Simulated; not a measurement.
# Preparing Cs2PtBr6 (Fm-3m) as a host crystal, part 2 of 3

Before any defect goes in: Cs2PtBr6 (Fm-3m) at rest, and how it screens a charge.

Plane-wave PAW DFT, PBEsol; relaxation of the host's cell and atoms; PAW set soft_1 (the session's first sound run).

So far: Set-up; Host cell relaxation. The relaxed cell has a = 10.614 Å (conventional setting).

**3. Dielectric tensors of the host**

The response to a uniform electric field gives the electronic dielectric tensor.

This step: plane-wave PAW DFPT, PBEsol; dielectric tensors, Born charges and zone-centre modes of the host; PAW set soft_1.

eps/input.yaml reads:

```yaml
crystal:
  lattice:
    - [0.0, 5.3068283215, 5.3068283215]
    - [5.3068283215, 0.0, 5.3068283215]
    - [5.3068283215, 5.3068283215, 0.0]
  atoms:
    - { symbol: Cs, position: [0.75, 0.75, 0.75] }
    - { symbol: Cs, position: [0.25, 0.25, 0.25] }
    - { symbol: Pt, position: [0.0, 0.0, 0.0] }
    - { symbol: Br, position: [0.7667189049, 0.2332810951, 0.7667189049] }
    - { symbol: Br, position: [0.2332810951, 0.2332810951, 0.7667189049] }
    - { symbol: Br, position: [0.7667189049, 0.7667189049, 0.2332810951] }
    - { symbol: Br, position: [0.2332810951, 0.7667189049, 0.2332810951] }
    - { symbol: Br, position: [0.2332810951, 0.7667189049, 0.7667189049] }
    - { symbol: Br, position: [0.7667189049, 0.2332810951, 0.2332810951] }
basis:
  ecutwfc: 420
hamiltonian:
  xc: pbesol
  pseudopotentials: { kind: paw, paw: { folder: soft_1 }, xc_functional: pbe }
kpoints:
  mp_grid: { grid: [4, 4, 4] }
scf:
  occupations: { method: fixed }
  max_iter: 100
phonons:
  method: dfpt
  dielectric: true
  rigid_motions: translations
```

Started as:

```sh
$ dft run input.yaml --threads 4 --pin off --max-ram 17899MiB --backend cpu --events-out ev --progress --plain --runs-dir out
```

Numbers of over 12 decimals in the logs are rounded to 6 here.

What it wrote:

```text
[...]
Crystal: 9 atoms, lattice volume = 298.906 Å³
Basis set: ecut = 420 eV, 5817 PW (Γ), exchange–correlation on 108×108×108 points (8 copies of the dense FFT grid, shifted against one another)
Bands: 48, of which v1, the nominal top of the filled ones, is band 39 counted from 1 (38 counted from 0)
Symmetry: 48 space group operations
k-points: 36 of 64 (irreducible under 1 space group operation, time reversal used)
[...]
SCF iter   1: F=—  HF=-39989.981504 eV  |F-HF|=—  |Δ(HF+E_count)|=         —  Δρ=4.57e-2  dr2=1.19e1  ethr=3.10e-3  ⟨swp⟩=5.0  Hψ=5830  notcnv=0  defer=232
[...]
SCF iter  12: F=-39985.752574 eV  HF=-39985.752574 eV  |F-HF|=6.55e-11  |Δ(HF+E_count)|=  1.89e-10  Δρ=1.11e-7  dr2=7.75e-11  ethr=1.00e-12  ⟨swp⟩=18.7  Hψ=12577  notcnv=0
SCF 1 converged in 12 iterations: F = -39985.752574 eV  dr2 = 7.75e-11
[...]
NSCF: frozen V_eff on 2 k-points
DFPT response loops at Γ: preconditioner auto → Resta (q_TF=auto, 2.181 Å⁻¹)  ε∞=6.9 (no band partly filled); β = 1.00, the filter's whole step (`scf.mixing.beta` (0.50) is not read by the response loops at its default; [...]
── the response to a field inside a basis, on 4×4×4 k-points: an SCF that follows is theirs, and a resumed run solves both again ──
Bands: 40, of which v1, the nominal top of the filled ones, is band 39 counted from 1 (38 counted from 0)
k-points: 10 of 64 (irreducible under 12 space group operations)
[...]
Eigensolver: Dense (10 Hₖ)
SCF iter   1: F=—  HF=-39985.527635 eV  |F-HF|=—  |Δ(HF+E_count)|=         —  Δρ=2.57e-4  dr2=9.36e-5  ethr=1.00e-1
[...]
SCF iter   5: F=-39985.527693 eV  HF=-39985.527693 eV  |F-HF|=4.87e-8  |Δ(HF+E_count)|=   7.62e-8  Δρ=1.90e-6  dr2=1.81e-8  ethr=1.22e-9
SCF 1 converged in 5 iterations: F = -39985.527693 eV  dr2 = 1.81e-8
[...]
SCF converged after 12 iterations
Free energy (F): -39985.752574 eV
[...]
Internal energy: -39985.752574 eV  (E = F + TS)
E sigma→0 (E₀):  -39985.752574 eV
Fermi energy:    3.550883 eV
[...]
--- Band table (eV; the first three rows and the last of 36) ---
[...]
[... further k-points left out ...]
--- Phonons (Γ-DFPT): 4 representative perturbations + reference, on 36 of 64 k-points (Σ response iterations 14) ---
  k mesh reduced under 1 symmetry operation, with k and −k counted as one. Each operation leaves every solved perturbation unchanged. A smaller set is not considered because the run solves the response to a homogeneous field
  ASR residual: 4.245e-4 → 0.000e0 eV/Å²; symmetrization residual: 1.317e-5 eV/Å²
  ASR residual per site (eV/Å²): 2.47e-5 2.47e-5 4.25e-4 4.48e-5 4.48e-5 4.48e-5 4.48e-5 4.48e-5 4.48e-5
  Γ frequencies (cm⁻¹): 0.00 0.00 0.00 41.02 41.02 41.02 45.15 45.15 45.15 52.98 52.98 52.98 86.66 86.66 86.66 98.72 98.72 98.72 114.34 114.34 114.34 185.46 185.46 203.75 231.40 231.40 231.40
  ε∞ (high-frequency dielectric tensor):
        4.043655    -0.000000    -0.000000
       -0.000000     4.043655     0.000000
       -0.000000     0.000000     4.043655
  ε⁰ (static dielectric tensor: ions relaxed, cell fixed):
        6.508821     0.000000    -0.000000
        0.000000     6.508821    -0.000000
       -0.000000    -0.000000     6.508821
  ε⁰ − ε∞ (ionic part):
        2.465166     0.000000    -0.000000
        0.000000     2.465166    -0.000000
       -0.000000    -0.000000     2.465166
  softest optical mode at Γ: 41.02 cm⁻¹; the repairs (sum rule, projections) moved no ω² at Γ by more than (1.34 cm⁻¹)²
  Born effective charges Z* (e; rows j = field, columns β = displacement):
    site 0:
         1.34152   -0.00000   -0.00000
         0.00000    1.34152    0.00000
         0.00000   -0.00000    1.34152
    site 1:
         1.34152   -0.00000    0.00000
         0.00000    1.34152   -0.00000
         0.00000    0.00000    1.34152
    site 2:
         0.94224   -0.00000    0.00000
         0.00000    0.94224   -0.00000
        -0.00000    0.00000    0.94224
    site 3:
        -0.22360   -0.00000   -0.00000
         0.00000   -1.36544   -0.00000
         0.00000   -0.00000   -0.22360
    site 4:
        -0.22360    0.00000   -0.00000
        -0.00000   -0.22360   -0.00000
        -0.00000   -0.00000   -1.36544
    site 5:
        -0.22360    0.00000   -0.00000
        -0.00000   -0.22360   -0.00000
         0.00000    0.00000   -1.36544
    site 6:
        -0.22360   -0.00000   -0.00000
         0.00000   -1.36544    0.00000
         0.00000   -0.00000   -0.22360
    site 7:
        -1.36544   -0.00000    0.00000
         0.00000   -0.22360   -0.00000
         0.00000   -0.00000   -0.22360
    site 8:
        -1.36544   -0.00000    0.00000
         0.00000   -0.22360    0.00000
        -0.00000    0.00000   -0.22360
  Z* charge neutrality: 1.758e-3 e pre-enforcement
  solved inside a basis spanned on kpoints, on 4×4×4 k-points, its susceptibility summed on 8×8×8: ε∞ is read to err by 1.9e-2, Z* by 1.9e-2 e (field_mesh: kpoints solves on kpoints); Z* is corrected for what the basis lacks
  optical modes at Γ without the LO–TO term, one row a degenerate level:
      ω (cm⁻¹)  modes    IR ((D/Å)²/amu)
         41.02      3             0.0000
         45.15      3             0.0000
         52.98      3             2.7568
         86.66      3             0.0000
[...]
optical modes at Γ + LO–TO along q̂ = [1.0000, 0.0000, 0.0000]:
      ω (cm⁻¹)  modes    IR ((D/Å)²/amu)
[...]
optical modes at Γ + LO–TO along q̂ = [0.0000, 1.0000, 0.0000]:
      ω (cm⁻¹)  modes    IR ((D/Å)²/amu)
[...]
optical modes at Γ + LO–TO along q̂ = [0.0000, 0.0000, 1.0000]:
      ω (cm⁻¹)  modes    IR ((D/Å)²/amu)
         41.02      3             0.0000
         45.15      3             0.0000
         52.98      2             1.8379
         66.13      1             0.8563
         86.66      3             0.0000
         98.72      3             0.0000
        114.34      2             0.0159
        114.41      1             0.0102
        185.46      2             0.0000
        203.75      1             0.0000
        231.40      2             1.8746
        235.06      1             0.9977
```

Elapsed: 1.7 min, on 4 threads of Intel Xeon Platinum 8488C (Sapphire Rapids), shared host; peak memory 2.7 GiB.

In the SCF lines HF is the Harris–Foulkes energy and dr2 the Hartree energy of the density residual, in eV; the loop may stop once dr2 is under the threshold and the program's other checks hold. Hψ counts applications of the Hamiltonian.

Electronic dielectric tensor:

```
4.04 0.00 0.00
0.00 4.04 0.00
0.00 0.00 4.04
```

Static dielectric tensor:

```
6.51 0.00 0.00
0.00 6.51 0.00
0.00 0.00 6.51
```

The electronic dielectric tensor is isotropic, 4.04. The static dielectric tensor is isotropic, 6.51.

**4. Defect free supercell relaxed in its symmetry**

This cell, the one that will hold the defects, is built from the relaxed host. Its coarser k-points can move the atoms a little, so it is relaxed from the symmetric sites, as the reference for the test of stability.

This step: plane-wave PAW DFT, PBEsol; relaxation of the defect-free supercell in its symmetry; PAW set soft_1.

System of this step: Cs2PtBr6 (Fm-3m). It takes space group Fm-3m (No. 225, cubic). The conventional cell has a = 10.614 Å, b = 10.614 Å, c = 10.614 Å, α = 90.00°, β = 90.00°, γ = 90.00°. Nearest to Cs lie 12 Br at 3.76 Å. Nearest to Pt lie 6 Br at 2.48 Å. Nearest to Br lie 1 Pt at 2.48 Å and 4 Cs at 3.76 Å. Farther neighbours and most contacts between anions are not listed.

pristine.symmetric/input.yaml reads:

```yaml
crystal:
  lattice:
    - [10.613656643, 0.0, 0.0]
    - [0.0, 10.613656643, 0.0]
    - [0.0, 0.0, 10.613656643]
  atoms:
    - { symbol: Cs, position: [0.25, 0.25, 0.75] }
    - { symbol: Cs, position: [0.25, 0.75, 0.25] }
    - { symbol: Cs, position: [0.75, 0.25, 0.25] }
    - { symbol: Cs, position: [0.75, 0.75, 0.75] }
    - { symbol: Cs, position: [0.25, 0.25, 0.25] }
    - { symbol: Cs, position: [0.25, 0.75, 0.75] }
    - { symbol: Cs, position: [0.75, 0.25, 0.75] }
    - { symbol: Cs, position: [0.75, 0.75, 0.25] }
    - { symbol: Pt, position: [0.0, 0.0, 0.0] }
    - { symbol: Pt, position: [0.0, 0.5, 0.5] }
    - { symbol: Pt, position: [0.5, 0.0, 0.5] }
    - { symbol: Pt, position: [0.5, 0.5, 0.0] }
    - { symbol: Br, position: [0.0, 0.2667189049, 0.5] }
    - { symbol: Br, position: [0.0, 0.7667189049, 0.0] }
    - { symbol: Br, position: [0.5, 0.2667189049, 0.0] }
    - { symbol: Br, position: [0.5, 0.7667189049, 0.5] }
    - { symbol: Br, position: [0.0, 0.0, 0.2332810951] }
    - { symbol: Br, position: [0.0, 0.5, 0.7332810951] }
    - { symbol: Br, position: [0.5, 0.0, 0.7332810951] }
    - { symbol: Br, position: [0.5, 0.5, 0.2332810951] }
    - { symbol: Br, position: [0.0, 0.0, 0.7667189049] }
    - { symbol: Br, position: [0.0, 0.5, 0.2667189049] }
    - { symbol: Br, position: [0.5, 0.0, 0.2667189049] }
    - { symbol: Br, position: [0.5, 0.5, 0.7667189049] }
    - { symbol: Br, position: [0.0, 0.2332810951, 0.0] }
    - { symbol: Br, position: [0.0, 0.7332810951, 0.5] }
    - { symbol: Br, position: [0.5, 0.2332810951, 0.5] }
    - { symbol: Br, position: [0.5, 0.7332810951, 0.0] }
    - { symbol: Br, position: [0.2667189049, 0.0, 0.5] }
    - { symbol: Br, position: [0.2667189049, 0.5, 0.0] }
    - { symbol: Br, position: [0.7667189049, 0.0, 0.0] }
    - { symbol: Br, position: [0.7667189049, 0.5, 0.5] }
    - { symbol: Br, position: [0.2332810951, 0.0, 0.0] }
    - { symbol: Br, position: [0.2332810951, 0.5, 0.5] }
    - { symbol: Br, position: [0.7332810951, 0.0, 0.5] }
    - { symbol: Br, position: [0.7332810951, 0.5, 0.0] }
basis:
  ecutwfc: 420
  xc_grid: 2
hamiltonian:
  xc: pbesol
  pseudopotentials: { kind: paw, paw: { folder: soft_1 }, xc_functional: pbe }
kpoints:
  mp_grid: { grid: [1, 1, 1] }
scf:
  occupations: { method: fermi_dirac, width: 0.01 }
  max_iter: 100
  lower_state_search: "off"
output:
  forces: true
relax:
  f_tol: 0.015
  max_steps: 60
  escape_saddle: false
checkpoint:
  write: "../pristine.symmetric.run"
  compress: false
  write_wavefunctions: false
  write_every: 100000
```

What it wrote:

```text
[...]
Crystal: 36 atoms, lattice volume = 1195.625 Å³
Basis set: ecut = 420 eV, 23439 PW (Γ), exchange–correlation on 144×144×144 points (8 copies of the dense FFT grid, shifted against one another)
Bands: 192, of which v1, the nominal top of the filled ones, is band 156 counted from 1 (155 counted from 0)
Symmetry: 192 space group operations
[...]
k-points: 1
[...]
SCF iter   1: F=—  HF=-159959.013460 eV  |F-HF|=—  |Δ(HF+E_count)|=         —  Δρ=4.60e-2  dr2=4.77e1  ethr=3.10e-3  ⟨swp⟩=6.0  Hψ=723  notcnv=0  defer=13
[...]
SCF iter   8: F=-159942.132081 eV  HF=-159942.132080 eV  |F-HF|=3.97e-7  |Δ(HF+E_count)|=   2.78e-5  Δρ=7.04e-6  dr2=1.10e-6  ethr=1.80e-9  ⟨swp⟩=4.0  Hψ=612  notcnv=0
SCF 1 converged in 8 iterations: F = -159942.132081 eV  dr2 = 1.10e-6
[...]
relax step   1: F+E_penalty+E_count = -159942.13208086 eV  Δ(F+E_penalty+E_count) = +0.000e0 eV  max|allowed force component| = 9.845e-2 eV/Å  Δτ_max = 0.0000 Å  (8 SCF iters, dr2 threshold 5.63e-6 eV, accepted)
[...]
relax step   2: F+E_penalty+E_count = -159942.13529046 eV  Δ(F+E_penalty+E_count) = -3.210e-3 eV  max|allowed force component| = 8.087e-2 eV/Å  Δτ_max = 0.0138 Å  (6 SCF iters, dr2 threshold 6.06e-7 eV, accepted)
relax step   3: F+E_penalty+E_count = -159942.14121986 eV  Δ(F+E_penalty+E_count) = -5.929e-3 eV  max|allowed force component| = 2.048e-4 eV/Å  Δτ_max = 0.0061 Å  (5 SCF iters, dr2 threshold 4.09e-7 eV, accepted)
[...]
SCF iter   3: F=-159942.141220 eV  HF=-159942.141220 eV  |F-HF|=1.54e-9  |Δ(HF+E_count)|=   2.19e-7  Δρ=1.14e-6  dr2=2.37e-8  ethr=3.21e-11  ⟨swp⟩=2.0  Hψ=632  notcnv=0
SCF 4 converged in 3 iterations: F = -159942.141220 eV  dr2 = 2.37e-8
relax step   4: F+E_penalty+E_count = -159942.14121992 eV  Δ(F+E_penalty+E_count) = -5.661e-8 eV  max|allowed force component| = 1.876e-4 eV/Å  Δτ_max = 0.0000 Å  (3 SCF iters, accepted)
SCF converged after 3 iterations
Free energy (F): -159942.141220 eV
[...]
Internal energy: -159942.141220 eV  (E = F + TS)
E sigma→0 (E₀):  -159942.141220 eV
Fermi energy:    4.223347 eV
[...]
--- Forces (eV/Å), atoms counted from 1 ---
  atom   1  Cs    -0.00000000    -0.00000000     0.00000000
  atom   2  Cs    -0.00000000     0.00000000    -0.00000000
  atom   3  Cs    -0.00000000    -0.00000000    -0.00000000
  atom   4  Cs    -0.00000000     0.00000000    -0.00000000
  atom   5  Cs    -0.00000000     0.00000000    -0.00000000
  atom   6  Cs    -0.00000000     0.00000000     0.00000000
  atom   7  Cs    -0.00000000     0.00000000     0.00000000
  atom   8  Cs    -0.00000000     0.00000000     0.00000000
  atom   9  Pt     0.00000000    -0.00000000     0.00000000
  atom  10  Pt     0.00000000    -0.00000000    -0.00000000
  atom  11  Pt     0.00000000     0.00000000     0.00000000
  atom  12  Pt     0.00000000    -0.00000000     0.00000000
  atom  13  Br     0.00000000     0.00018756     0.00000000
  atom  14  Br     0.00000000     0.00018756     0.00000000
  atom  15  Br     0.00000000     0.00018756     0.00000000
  atom  16  Br     0.00000000     0.00018756    -0.00000000
  atom  17  Br     0.00000000     0.00000000    -0.00018756
  atom  18  Br     0.00000000    -0.00000000    -0.00018756
  atom  19  Br     0.00000000     0.00000000    -0.00018756
  atom  20  Br     0.00000000    -0.00000000    -0.00018756
  atom  21  Br     0.00000000    -0.00000000     0.00018756
  atom  22  Br     0.00000000    -0.00000000     0.00018756
  atom  23  Br     0.00000000     0.00000000     0.00018756
  atom  24  Br     0.00000000    -0.00000000     0.00018756
  atom  25  Br     0.00000000    -0.00018756     0.00000000
  atom  26  Br     0.00000000    -0.00018756    -0.00000000
  atom  27  Br     0.00000000    -0.00018756    -0.00000000
  atom  28  Br     0.00000000    -0.00018756     0.00000000
  atom  29  Br     0.00018756     0.00000000     0.00000000
  atom  30  Br     0.00018756     0.00000000    -0.00000000
  atom  31  Br     0.00018756     0.00000000     0.00000000
  atom  32  Br     0.00018756     0.00000000    -0.00000000
  atom  33  Br    -0.00018756    -0.00000000    -0.00000000
  atom  34  Br    -0.00018756    -0.00000000    -0.00000000
  atom  35  Br    -0.00018756    -0.00000000    -0.00000000
  atom  36  Br    -0.00018756     0.00000000    -0.00000000
  max |Σ_I F_I| component: 4.34e-19 eV/Å
--- Relaxed structure (4 steps of the walk, 4 accepted, 0 SCFs on fresh bases) ---
  F+E_penalty+E_count = -159942.14121992 eV   max|allowed force component| = 1.876e-4 eV/Å
  atoms:
    - { symbol: Cs, position: [0.250000, 0.250000, 0.75] }
    - { symbol: Cs, position: [0.250000, 0.75, 0.250000] }
    - { symbol: Cs, position: [0.75, 0.250000, 0.250000] }
    - { symbol: Cs, position: [0.75, 0.75, 0.75] }
    - { symbol: Cs, position: [0.250000, 0.250000, 0.250000] }
    - { symbol: Cs, position: [0.250000, 0.75, 0.75] }
    - { symbol: Cs, position: [0.75, 0.250000, 0.75] }
    - { symbol: Cs, position: [0.75, 0.75, 0.250000] }
    - { symbol: Pt, position: [-1.4528229760546015e-19, -2.6332416440989644e-19, 0] }
    - { symbol: Pt, position: [-1.4528229760546015e-19, 0.500000, 0.500000] }
    - { symbol: Pt, position: [0.500000, -2.6332416440989634e-19, 0.500000] }
    - { symbol: Pt, position: [0.500000, 0.500000, 0] }
    - { symbol: Br, position: [-1.4528229760546017e-19, 0.267443, 0.500000] }
    - { symbol: Br, position: [-1.4528229760546017e-19, 0.767443, 0] }
    - { symbol: Br, position: [0.500000, 0.267443, 0] }
    - { symbol: Br, position: [0.500000, 0.767443, 0.500000] }
    - { symbol: Br, position: [-1.452822976054602e-19, -2.633241644098965e-19, 0.232557] }
    - { symbol: Br, position: [-1.452822976054602e-19, 0.500000, 0.732557] }
    - { symbol: Br, position: [0.500000, -2.633241644098965e-19, 0.732557] }
    - { symbol: Br, position: [0.500000, 0.500000, 0.232557] }
    - { symbol: Br, position: [-1.4528229760546012e-19, -2.6332416440989654e-19, 0.767443] }
    - { symbol: Br, position: [-1.452822976054601e-19, 0.500000, 0.267443] }
    - { symbol: Br, position: [0.500000, -2.633241644098965e-19, 0.267443] }
    - { symbol: Br, position: [0.500000, 0.500000, 0.767443] }
    - { symbol: Br, position: [-1.4528229760546017e-19, 0.232557, 0] }
    - { symbol: Br, position: [-1.4528229760546012e-19, 0.732557, 0.500000] }
    - { symbol: Br, position: [0.500000, 0.232557, 0.500000] }
    - { symbol: Br, position: [0.500000, 0.732557, 0] }
    - { symbol: Br, position: [0.267443, -2.633241644098964e-19, 0.500000] }
    - { symbol: Br, position: [0.267443, 0.500000, 0] }
    - { symbol: Br, position: [0.767443, -2.633241644098964e-19, 0] }
    - { symbol: Br, position: [0.767443, 0.500000, 0.500000] }
    - { symbol: Br, position: [0.232557, -2.633241644098964e-19, 0] }
    - { symbol: Br, position: [0.232557, 0.500000, 0.500000] }
    - { symbol: Br, position: [0.732557, -2.6332416440989644e-19, 0.500000] }
    - { symbol: Br, position: [0.732557, 0.500000, 0] }
```

It took 9.3 s on 4 threads; peak memory 1.2 GiB; 32 s of CPU time.

Relaxation path:

| step | energy less that of the first step (eV) | largest force component (eV/Å) |
| --- | --- | --- |
| 1 | 0.0000 | 0.0984 |
| 2 | -0.0032 | 0.0809 |
| 3 | -0.0091 | 0.0002 |
| 4 | -0.0091 | 0.0002 |

The run keeps the 192 symmetry operations that it works with, so distortions that break them were not tested.

The relaxed structure:

```xyz
36
Lattice="10.6137 0.0000 0.0000 0.0000 10.6137 0.0000 0.0000 0.0000 10.6137" Properties=species:S:1:pos:R:3 pbc="T T T"
Cs    2.6534    2.6534    7.9602
Cs    2.6534    7.9602    2.6534
Cs    7.9602    2.6534    2.6534
Cs    7.9602    7.9602    7.9602
Cs    2.6534    2.6534    2.6534
Cs    2.6534    7.9602    7.9602
Cs    7.9602    2.6534    7.9602
Cs    7.9602    7.9602    2.6534
Pt    0.0000    0.0000    0.0000
Pt    0.0000    5.3068    5.3068
Pt    5.3068    0.0000    5.3068
Pt    5.3068    5.3068    0.0000
Br    0.0000    2.8385    5.3068
Br    0.0000    8.1454    0.0000
Br    5.3068    2.8385    0.0000
Br    5.3068    8.1454    5.3068
Br    0.0000    0.0000    2.4683
Br    0.0000    5.3068    7.7751
Br    5.3068    0.0000    7.7751
Br    5.3068    5.3068    2.4683
Br    0.0000    0.0000    8.1454
Br    0.0000    5.3068    2.8385
Br    5.3068    0.0000    2.8385
Br    5.3068    5.3068    8.1454
Br    0.0000    2.4683    0.0000
Br    0.0000    7.7751    5.3068
Br    5.3068    2.4683    5.3068
Br    5.3068    7.7751    0.0000
Br    2.8385    0.0000    5.3068
Br    2.8385    5.3068    0.0000
Br    8.1454    0.0000    0.0000
Br    8.1454    5.3068    5.3068
Br    2.4683    0.0000    0.0000
Br    2.4683    5.3068    5.3068
Br    7.7751    0.0000    5.3068
Br    7.7751    5.3068    0.0000
```

The relaxation ends 0.3 meV an atom lower, with a largest force component of 1.9e-4 eV/Å.

(Continued in part 3 of 3.)

[Logs are printed without paths, hosts, clocks, repeated set-up lines and the standing remarks that a program may print on its own settings, such as how far it seeks lower states.]

[Hosts, paths, dates, database ids (printed as entryN), source tags and the programs' standing remarks are cut or masked in the printed files.]

[Runs of the host that timed out are not shown.]

[For some hosts the program warned that the k-mesh of the response run may be too coarse for force constants and the static dielectric constant; such warnings are not always shown.]
